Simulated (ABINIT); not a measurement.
# Quasiparticle gap of RbCl (Pm-3m) in ABINIT, part 3 of 3

Aim: the G0W0 gap of RbCl (Pm-3m) on LDA, step by step.

ABINIT 10.8.3; LDA and many-body steps on it, plane waves. Known limits of the many-body steps: not at the basis limit; no spin-orbit coupling; coarse k mesh.

So far. Step 4 (Empty states on the mesh, 2×2×2 mesh, 37 bands): On this mesh the gap is 4.523 eV. Step 5 (Screening, 2×2×2 mesh, 33 bands, screening to 87.1 eV): Local fields lower ε∞ by 13 %. On a Γ-centred mesh this coarse the value itself is usually too large, while a short band sum pulls it down.

**6. Self-energy, 2×2×2 mesh, 33 bands, screening to 87.1 eV**

The self-energy is evaluated for the states that the input lists, and the levels follow from it, in one-shot runs by the linearised quasiparticle equation.

This step: G0W0 on LDA, plane waves, norm-conserving pseudopotentials.

File run.abi:

```
acell 3*1.0 Angstrom
rprim 
  3.935970510000 0.000000000000 0.000000000000
  0.000000000000 3.935970510000 0.000000000000
  0.000000000000 0.000000000000 3.935970510000
ntypat 2
znucl 37 17
natom 2
typat 1 2
xred 
  0.000000000000 0.000000000000 0.000000000000
  0.500000000000 0.500000000000 0.500000000000
pp_dirpath "pseudos"
pseudos "Rb.upf, Cl.upf"
ecut 24
ngkpt 2 2 2
nshiftk 1
shiftk 0 0 0
kptopt 1
chksymbreak 0
istwfk *1
occopt 1
irdwfk 1
optdriver 4
nband 33
gwcalctyp 0
ecutsigx 24
symsigma 1
nkptgw 2
kptgw 
  0.5000000000 0.5000000000 0.0000000000
  0.0000000000 0.0000000000 0.0000000000
bdgw 
  6 10
  6 11
ecuteps 3.2
irdscr 1
ppmodel 1
indata_prefix "in"
outdata_prefix "out"
tmpdata_prefix "tmp"
```

Launch:

```sh
> OMP_NUM_THREADS=1 mpirun -n 4 abinit run.abi > log
```

Numbers of over 12 decimals in the logs are rounded to 6 here.

Output:

```text
.Version 10.8.3 of ABINIT. v10.8.2 released Aug 2026.

 Symmetries : space group Pm -3 m (#221); Bravais cP (primitive cubic)
[... echo of the input left out ...]
== DATASET  1 ==================================================================
-   mpi_nproc: 4, omp_nthreads: 1 (-1 if OMP is not activated)

--- !DatasetInfo
iteration_state: {dtset: 1, }
dimensions: {natom: 2, nkpt: 4, mband: 33, nsppol: 1, nspinor: 1, nspden: 1, mpw: 2360, }
cutoff_energies: {ecut:  24.0, pawecutdg:  -1.0, }
electrons: {nelect:   1.60000000E+01, charge:   0.00000000E+00, occopt:   1.00000000E+00, tsmear:   1.00000000E-02, }

 SIGMA: Calculation of the GW corrections

 Based on a program developped by R.W. Godby, V. Olevano, G. Onida, and L. Reining.
 Incorporated in ABINIT by V. Olevano, G.-M. Rignanese, and M. Torrent.
.Using double precision arithmetic ; gwpc =  8

[... cell and pseudopotentials left out ...]
--------------------------------------------------------------------------------

 ==== K-mesh for the wavefunctions ====
 Number of points in the irreducible wedge :     4
[... list of points left out ...]
 Together with 48 symmetry operations and time-reversal symmetry
 yields     8 points in the full Brillouin Zone.

 ==== Q-mesh for screening function ====
 Number of points in the irreducible wedge :     4
[... list of points left out ...]
 Together with 48 symmetry operations and time-reversal symmetry
 yields     8 points in the full Brillouin Zone.

 vcoul_init : cutoff-mode = AUXILIARY_FUNCTION
 q-points for optical limit:   1
     1)      0.000010    0.000020    0.000030
 setmesh: FFT mesh size selected  =    36x   36x   36
          total number of points  =        46656

 Number of electrons calculated from density =   16.0000; Expected =   16.0000
 average of density, n =  0.038884
 r_s =    1.8311
 omega_plasma =   19.0213 [eV]

 === KS Band Gaps ===
  >>>> For spin  1
   Minimum direct gap =   4.6201 [eV], located at k-point      :   0.0000  0.0000  0.0000
   Fundamental gap    =   4.5235 [eV], Top of valence bands at :   0.5000  0.5000  0.0000
                                       Bottom of conduction at :   0.0000  0.0000  0.0000
 SIGMA fundamental parameters:
 PLASMON POLE MODEL  1
 number of plane-waves for SigmaX                 2325
 number of plane-waves for SigmaC and W             93
 number of plane-waves for wavefunctions          2325
 number of bands                                    33
 number of independent spin polarizations            1
 number of spinorial components                      1
 number of k-points in IBZ                           4
 number of q-points in IBZ                           4
 number of symmetry operations                      48
 number of k-points in BZ                            8
 number of q-points in BZ                            8
 number of frequencies for dSigma/dE                 9
 frequency step for dSigma/dE [eV]                0.25
 number of omega for Sigma on real axis              0
 max omega for Sigma on real axis  [eV]           0.00
 zcut for avoiding poles [eV]                     0.10

 EPSILON^-1 parameters (SCR file):
 dimension of the eps^-1 matrix on file             93
 dimension of the eps^-1 matrix used                93
 number of plane-waves for wavefunctions          2325
 number of bands                                    33
 number of q-points in IBZ                           4
 number of frequencies                               2
 number of real frequencies                          1
 number of imag frequencies                          1

 matrix elements of self-energy operator (all in [eV])

 Perturbative Calculation

--- !SelfEnergy_ee
iteration_state: {dtset: 1, }
kpoint     : [   0.500,    0.500,    0.000, ]
spin       : 1
KS_gap     :    5.838
QP_gap     :    8.758
Delta_QP_KS:    2.920
data: !SigmaeeData |
     Band     E0 <VxcDFT>   SigX SigC(E0)      Z dSigC/dE  Sig(E)    E-E0       E
        6  -1.325 -13.412 -17.767   2.865   0.807  -0.239 -14.615  -1.203  -2.528
        7  -1.325 -13.412 -17.767   2.865   0.807  -0.239 -14.615  -1.203  -2.528
        8  -0.461 -14.135 -18.527   2.953   0.806  -0.241 -15.295  -1.159  -1.620
        9   5.377  -8.187  -3.322  -2.819   0.861  -0.162  -6.426   1.761   7.137
       10   6.177  -8.822  -3.834  -2.773   0.861  -0.162  -6.916   1.906   8.084

--- !SelfEnergy_ee
iteration_state: {dtset: 1, }
kpoint     : [   0.000,    0.000,    0.000, ]
spin       : 1
KS_gap     :    4.620
QP_gap     :    7.353
Delta_QP_KS:    2.733
data: !SigmaeeData |
     Band     E0 <VxcDFT>   SigX SigC(E0)      Z dSigC/dE  Sig(E)    E-E0       E
        6  -0.557 -14.071 -18.435   2.931   0.806  -0.240 -15.226  -1.155  -1.712
        7  -0.557 -14.071 -18.435   2.931   0.806  -0.240 -15.226  -1.155  -1.712
        8  -0.557 -14.071 -18.435   2.931   0.806  -0.240 -15.226  -1.155  -1.712
        9   4.063  -8.425  -3.597  -2.992   0.859  -0.164  -6.848   1.578   5.640
       10   5.467  -8.181  -3.334  -2.728   0.861  -0.161  -6.356   1.826   7.293
       11   5.467  -8.181  -3.334  -2.728   0.861  -0.161  -6.356   1.826   7.293

== END DATASET(S) ==============================================================
================================================================================

 -outvars: echo values of variables after computation  --------
           etotal      0.0000000000E+00
            nband          33
             nkpt           4
          spgroup         221
 [... the other variables as echoed above ...]

 Calculation completed.
```

Run time: 2.7 s. Hardware: 4 MPI ranks of Arm Neoverse V1, shared host; peak memory 0.11 GiB.

Numbers from this step:

```
G0W0 gap on the points computed              : 7.26 eV
starting gap on the mesh                     : 4.523 eV
k of the valence top                         : 0.5, 0.5, 0
k of the conduction bottom                   : 0, 0, 0
Z at the valence top                         : 0.806
Z at the conduction bottom                   : 0.859
least direct G0W0 gap on the computed points : 7.352 eV
```

The gap on the mesh goes from 4.52 eV to 7.26 eV, a correction of +2.74 eV.

Limits: finite bands, cutoff and mesh; no spin-orbit coupling; coarse k mesh. v1 is the top filled band, c1 the lowest empty one. Levels before and after the correction, in eV, zero at the valence-band top of each column:

```csv
,conduction bottom,valence top
Kohn-Sham,4.52,0.00
G0W0,7.26,0.00
```

```csv
,level,energy (eV)
Kohn-Sham,(0.5 0.5 0) v3-v2,-0.864
Kohn-Sham,(0.5 0.5 0) v1,0.000
Kohn-Sham,(0.5 0.5 0) c1,5.837
Kohn-Sham,(0.5 0.5 0) c2,6.638
Kohn-Sham,Γ v3-v1,-0.097
Kohn-Sham,Γ c1,4.523
Kohn-Sham,Γ c2-c3,5.927
G0W0,(0.5 0.5 0) v3-v2,-0.908
G0W0,(0.5 0.5 0) v1,0.000
G0W0,(0.5 0.5 0) c1,8.757
G0W0,(0.5 0.5 0) c2,9.704
G0W0,Γ v3-v1,-0.092
G0W0,Γ c1,7.260
G0W0,Γ c2-c3,8.913
```

**7. Where the time went**

Times are wall times on 4 MPI ranks of Arm Neoverse V1, shared host, good to a factor of about two.

```csv
step,time,share,memory (GiB)
ground state,6.5 s,26 %,0.27
bands along the symmetry lines,9 s,36 %,0.26
empty states on the mesh,4.2 s,17 %,0.24
screening,2.7 s,11 %,0.09
self-energy,2.7 s,11 %,0.11
```

**8. Results**

| Property | Result |
| --- | --- |
| LDA gap | 4.52 eV, indirect |
| G0W0 gap on the mesh | 7.26 eV |
| GW settings | 2×2×2 mesh, 33 bands, screening to 87.1 eV, Godby-Needs plasmon pole |
| known limits | not at the basis limit; no spin-orbit coupling; coarse k mesh |

In words: G0W0 moves the gap on the mesh from 4.52 eV to 7.26 eV (+2.74 eV), with Z of 0.81 and 0.86 at the edges. Local fields lower the RPA ε∞ on this mesh from 3.62 to 3.13; a Γ-centred mesh this coarse tends to raise both, most where the direct gap is narrow, while a short band sum lowers them. Only 2 of the mesh's irreducible points were corrected, so a valley elsewhere could overtake. Bands and cutoff are finite, so the gap is not at the basis limit. The miss can reach some tenths of an eV and take either sign; the mesh is an error of its own. In the G0W0 run levels were corrected at 2 k points alone, so a gap called «on the mesh» is the least over those, and an edge elsewhere would be missed. The 2×2×2 mesh is coarse for this cell, which bears on the long-range parts of exchange and screening. The many-body steps are scalar-relativistic: spin-orbit coupling is not in them.

[Paths, hosts, dates, memory and timing lines, banners, echoed tables and standing remarks are left out of the program output.]

[Logs are printed without paths, hosts, clocks, repeated set-up lines and the standing remarks that a program may print on its own settings, such as how far it seeks lower states.]

[Runs of the session that timed out or met a known fault of the program may be left out.]

[Hosts, paths, dates, database ids (printed as entryN), source tags and the programs' standing remarks are cut or masked in the printed files.]

[G0W0 gaps are taken among the corrected bands and points alone; a level outside them can change the order at an edge.]

[Where the unnamed code stands beside ABINIT at settings called matched, ABINIT's density can come from a denser mesh and the files from another edition; pairs whose starting gaps differed by over 0.03 eV were left out, so agreement reads better than it is.]
